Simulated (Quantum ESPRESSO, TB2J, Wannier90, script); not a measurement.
# MnAu: a test of exchange couplings that could not be completed, part 2 of 2

Aim: exchange couplings of MnAu from a Wannier model, and a test of them on the energies of other orders.

Quantum ESPRESSO, Wannier90 and TB2J; PBE, plane waves, collinear spins.

So far. Step 2 (The magnetic state): The run ends ferromagnetic, in the typed pattern.

## Step 7: Couplings by TB2J

Started as:

```sh
$ OMP_NUM_THREADS=1 wann2J.py --posfile POSCAR --efermi 17.5068 --kmesh 7 7 7 --elements Mn --prefix_up w_up --prefix_down w_dn --emin -10.5 --nz 60 --rcut 8 --np 1 --output_path TB2J_results > tb2j.out
```

Numbers of over 12 decimals in the logs are rounded to 6 here.

Log:

```text
TB2J version 0.9.22
Copyright (C) 2018-2026  TB2J group.
This software is distributed with the 2-Clause BSD License, without any warranty. For more details, see the LICENSE file delivered with this software.
Reading atomic structure from file ./POSCAR.
Reading Wannier90 hamiltonian: spin up.
Reading Wannier90 hamiltonian: spin down.
Starting to calculate exchange.
Using CPU for calculation.
starting to prepare eigenvalues and eigenvectors for 343 k-points...
Finished preparing eigenvalues and eigenvectors.
starting to prepare eigenvalues and eigenvectors for 343 k-points...
Finished preparing eigenvalues and eigenvectors.
A gap is found at -10.290443, set emin to it.
Green's function Calculation started.
All calculation finished. The results are in TB2J_results directory.
```

The first shells as TB2J gives them (meV; mean, least and largest), not tested:

```tsv
pair	distance (Å)	pairs	mean	least	largest
Mn-Mn	3.208	6	-2.63	-16.8	10.4
Mn-Mn	4.536	12	2.05	-1.05	4.56
Mn-Mn	5.556	8	-10.7	-12.9	-8.36
Mn-Mn	6.416	6	-1.96	-2.66	-1.57
Mn-Mn	7.173	24	0.759	-1.26	1.97
```

## Step 8: Order ferro +

Contents of order.in:

```
&control
  calculation = 'scf', prefix = 'w', outdir = './tmp', pseudo_dir = './pseudo'
/
&system
  ibrav = 0, nat = 2, ntyp = 2
  ecutwfc = 82
  occupations = 'smearing', smearing = 'fd', degauss = 0.003675
  nspin = 2
  starting_magnetization(1) = 0.350
/
&electrons
  conv_thr = 1e-07, mixing_beta = 0.25, mixing_mode = 'local-TF', electron_maxstep = 100
/
CELL_PARAMETERS angstrom
 3.20775807 0.00000000 0.00000000
 0.00000000 3.20775807 0.00000000
 0.00000000 0.00000000 3.20775807
ATOMIC_SPECIES
 Mn 1.0 Mn.upf
 Au 1.0 Au.upf
ATOMIC_POSITIONS crystal
 Mn 0.50000000 0.50000000 0.50000000
 Au 0.00000000 0.00000000 0.00000000
K_POINTS automatic
 9 9 9 0 0 0
```

Started as:

```sh
$ OMP_NUM_THREADS=1 mpirun -n 4 pw.x -nk 4 -in order.in > order.out
```

Log:

```text
[excerpt: banner, timings and solver notes left out]
[banner, memory and clock lines left out]
     bravais-lattice index     =            0
     lattice parameter (alat)  =       6.0618  a.u.
     unit-cell volume          =     222.7416 (a.u.)^3
     number of atoms/cell      =            2
     number of atomic types    =            2
     number of electrons       =        34.00
[...]
xc contribution           =     -88.81002442 Ry
     ewald contribution        =    -349.69239200 Ry
     total magnetization       =     4.21 Bohr mag/cell
     absolute magnetization    =     4.35 Bohr mag/cell
     convergence has been achieved in  10 iterations
     XML data file, charge density, pseudopotentials, collected wavefunctions
                                        0.00s GPU  (     581 calls)
                                        0.00s GPU  (     581 calls)
[key lines of the parts left out:]
!    total energy              =    -514.24368425 Ry
the Fermi energy is    17.5301 ev
```

It took 12 s on 4 MPI ranks.

The run ends ferromagnetic, with a largest moment of 4.01 μB and 0.007 eV an atom from the first run.

## Step 9: Order antiferro q=(0,1/2,1/2) +−

Contents of order.in:

```
&control
  calculation = 'scf', prefix = 'w', outdir = './tmp', pseudo_dir = './pseudo'
/
&system
  ibrav = 0, nat = 4, ntyp = 3
  ecutwfc = 82
  occupations = 'smearing', smearing = 'fd', degauss = 0.003675
  nspin = 2
  starting_magnetization(1) = 0.350
  starting_magnetization(2) = -0.350
/
&electrons
  conv_thr = 1e-07, mixing_beta = 0.25, mixing_mode = 'local-TF', electron_maxstep = 100
/
CELL_PARAMETERS angstrom
 3.20775807 0.00000000 0.00000000
 0.00000000 6.41551614 0.00000000
 0.00000000 3.20775807 3.20775807
ATOMIC_SPECIES
 Mn1 1.0 Mn.upf
 Mn2 1.0 Mn.upf
 Au 1.0 Au.upf
ATOMIC_POSITIONS crystal
 Mn1 0.50000000 0.00000000 0.50000000
 Mn2 0.50000000 0.50000000 0.50000000
 Au 0.00000000 0.00000000 0.00000000
 Au 0.00000000 0.50000000 0.00000000
K_POINTS automatic
 9 9 9 0 0 0
```

Log:

```text
[excerpt: banner, timings and solver notes left out]
[banner, memory and clock lines left out]
     bravais-lattice index     =            0
     lattice parameter (alat)  =       6.0618  a.u.
     unit-cell volume          =     445.4833 (a.u.)^3
     number of atoms/cell      =            4
     number of atomic types    =            3
     number of electrons       =        68.00
[...]
xc contribution           =    -177.58582715 Ry
     ewald contribution        =    -699.38478400 Ry
     total magnetization       =    -0.00 Bohr mag/cell
     absolute magnetization    =     8.41 Bohr mag/cell
     convergence has been achieved in  11 iterations
     XML data file, charge density, pseudopotentials, collected wavefunctions
                                        0.00s GPU  (    1374 calls)
                                        0.00s GPU  (    1374 calls)
[key lines of the parts left out:]
!    total energy              =   -1028.47449367 Ry
the Fermi energy is    17.5978 ev
```

The job ended after 2.4 min (4 MPI ranks; 9.5 min of CPU time).

The run ends antiferromagnetic, with a largest moment of 3.98 μB and 0.051 eV an atom from the first run.

## Step 10: Order antiferro q=(0,0,1/2) +−

This run holds the same structure in another cell (b 6.416 → 3.208 Å, c 4.536 → 6.416 Å, α 45.0 → 90.0°).

Edit order.in of step 9 so:

```diff
@@ -16,4 +16,4 @@
  3.20775807 0.00000000 0.00000000
- 0.00000000 6.41551614 0.00000000
- 0.00000000 3.20775807 3.20775807
+ 0.00000000 3.20775807 0.00000000
+ 0.00000000 0.00000000 6.41551614
 ATOMIC_SPECIES
@@ -23,7 +23,7 @@
 ATOMIC_POSITIONS crystal
- Mn1 0.50000000 0.00000000 0.50000000
- Mn2 0.50000000 0.50000000 0.50000000
+ Mn1 0.50000000 0.50000000 0.25000000
+ Mn2 0.50000000 0.50000000 0.75000000
  Au 0.00000000 0.00000000 0.00000000
- Au 0.00000000 0.50000000 0.00000000
+ Au 0.00000000 0.00000000 0.50000000
 K_POINTS automatic
- 9 9 9 0 0 0
+ 9 9 5 0 0 0
```

Log:

```text
[excerpt: banner, timings and solver notes left out]
[banner, memory and clock lines left out]
     bravais-lattice index     =            0
     lattice parameter (alat)  =       6.0618  a.u.
     unit-cell volume          =     445.4833 (a.u.)^3
     number of atoms/cell      =            4
     number of atomic types    =            3
     number of electrons       =        68.00
[...]
xc contribution           =    -177.58821633 Ry
     ewald contribution        =    -699.38478400 Ry
     total magnetization       =    -0.00 Bohr mag/cell
     absolute magnetization    =     8.58 Bohr mag/cell
     convergence has been achieved in  10 iterations
     XML data file, charge density, pseudopotentials, collected wavefunctions
                                        0.00s GPU  (     748 calls)
                                        0.00s GPU  (     748 calls)
[key lines of the parts left out:]
!    total energy              =   -1028.50326960 Ry
the Fermi energy is    17.5471 ev
```

Run time: 63 s. Hardware: 4 MPI ranks; 4.2 min of CPU time.

The run ends antiferromagnetic, with a largest moment of 3.98 μB and -0.047 eV an atom from the first run.

## Step 11: Summary of results

| Property | Result |
| --- | --- |
| test of the couplings | not completed |

The Wannier model misses the run's bands near the Fermi energy by more than the limits of 50 meV r.m.s. or 400 meV, so its couplings aren't tested.

[Logs and program files are shortened in this print: banners, set-up blocks, solver, clock and traceback lines can be left out without a mark of their own.]

[Logs are printed without paths, hosts, clocks, repeated set-up lines and the standing remarks that a program may print on its own settings, such as how far it seeks lower states.]

[Hosts, paths, dates, database ids (printed as entryN), source tags and the programs' standing remarks are cut or masked in the printed files.]

[Where a cell is said to come from a database of computed structures, the database is the Materials Project.]

[Lattice constants of own cells that a recipe calls measured were typed without a cited source.]

[This study's Quantum ESPRESSO runs used version 7.5.]
